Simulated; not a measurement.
**Collinear magnetic orders of Eu in Fm-3m, not its usual structure**

Does Eu in Fm-3m, not its usual structure prefer parallel or opposed moments?

Program: an electronic-structure code. Level of theory: PBEsol with U = 6 eV on Eu f; plane-wave spin-polarised DFT, collinear, default PAW files, self-consistent single point. Results are calculated unless marked as measured.

This is not the structure that Eu takes at ambient pressure and room temperature (bcc); it is a model or a phase of other conditions.

## 1. Starting point

Symmetry: Fm-3m, No. 225, cubic system. Conventional cell: a = 5.579 Å, b = 5.579 Å, c = 5.579 Å, α = 90.00°, β = 90.00°, γ = 90.00°. Nearest to Eu lie 12 Eu at 3.94 Å.

## 2. Order 1, typed as ferro +

The density is converged from the given moments; the state reached depends on that start.

All moments start parallel, the simplest order.

input.yaml

```yaml
crystal:
  lattice:
    - [0.0, 2.7893026914, 2.7893026914]
    - [2.7893026914, 0.0, 2.7893026914]
    - [2.7893026914, 2.7893026914, 0.0]
  atoms:
    - { symbol: Eu, position: [0.0, 0.0, 0.0], spin: 7.0 }
magnetization:
  spin_polarized: true
kpoints:
  mp_grid: { grid: [10, 10, 10] }
hamiltonian:
  xc: pbesol
  hubbard: { sites: [{ species: Eu, l: f, u_eff: 6.0 }] }
scf:
  occupations: { method: fermi_dirac, width: 0.05 }
checkpoint:
  write: ground.run
  compress: false
  write_wavefunctions: false
  write_every: 100000
output:
  write_density: true
  write_potential: true
  elf: true
  volumetric_format: npy
```

Launch:

```
$ dft run input.yaml --threads 2 --pin off --max-ram 5120MiB --backend cpu --events-out ev --progress --plain --runs-dir out
```

Then come: start 2: antiferro q=(0,0,1/2) +−; run 3 (antiferro q=(0,1/2,1/2) +−); energies of the orders; do the couplings give these energies?. Settings of the main run: cutoff 420 eV, 10×10×10 k-mesh, Fermi-Dirac occupations, smearing width 0.05 eV, start orbitals atoms.

What does the calculation give for the largest site moment in that state and net moment a cell in that state?

The site moments add up to 7.24 μB, near the cell's 7.51 μB; the rest lies between the atoms. Of the runs that finished, the ferromagnetic state from the start «ferro +» lies lowest, with moments up to 7.24 μB, 21 meV a magnetic atom below the next, an antiferromagnetic state. The moments on Eu change by no more than 3 % between the orders, so they keep their size.

```
lowest state found                : ferromagnetic (started as ferro +)
largest site moment in that state : 7.24 μB
net moment a cell in that state   : 7.51 μB
next state                        : antiferromagnetic, 20.9 meV a magnetic atom higher
```

A coupling run on the lowest state with moments reads a negative rotation (-14 meV a cell at q = (0.00, 0.14, 0.14) of its cell, a point of a coarse mesh), so another order, collinear or not, may lie lower; for orders in the ranking the self-consistent energies outweigh this reading. The couplings rank the orders as the self-consistent runs do; the largest miss is 10.6 meV, on an order at 20.9 meV.

Measured cost of this study's runs, whether or not they are used above (PBEsol+U, spin-polarised, Eu, cutoff 420 eV), all on 2 threads of Arm Neoverse V2, shared host:

| run | atoms | k-mesh | wall time |
| --- | --- | --- | --- |
| SCF | 1 | 10×10×10 | 5.1 s |
| SCF | 2 | 10×10×5 | 20 s |
| SCF | 2 | 10×5×10 | 18 s |
| SCF, exchange couplings and bands, from a saved state | 1 | 10×10×10 | 4.6 min |

Each time is that of one step. Some steps read the files of earlier runs, which need not all be listed here.

[Logs and program files are shortened in this print: banners, set-up blocks, solver, clock and traceback lines can be left out without a mark of their own.]

[Logs are printed without paths, hosts, clocks, repeated set-up lines and the standing remarks that a program may print on its own settings, such as how far it seeks lower states.]

[Hosts, paths, dates, database ids (printed as entryN), source tags and the programs' standing remarks are cut or masked in the printed files.]

[Where a cell is said to come from a database of computed structures, the database is the Materials Project.]
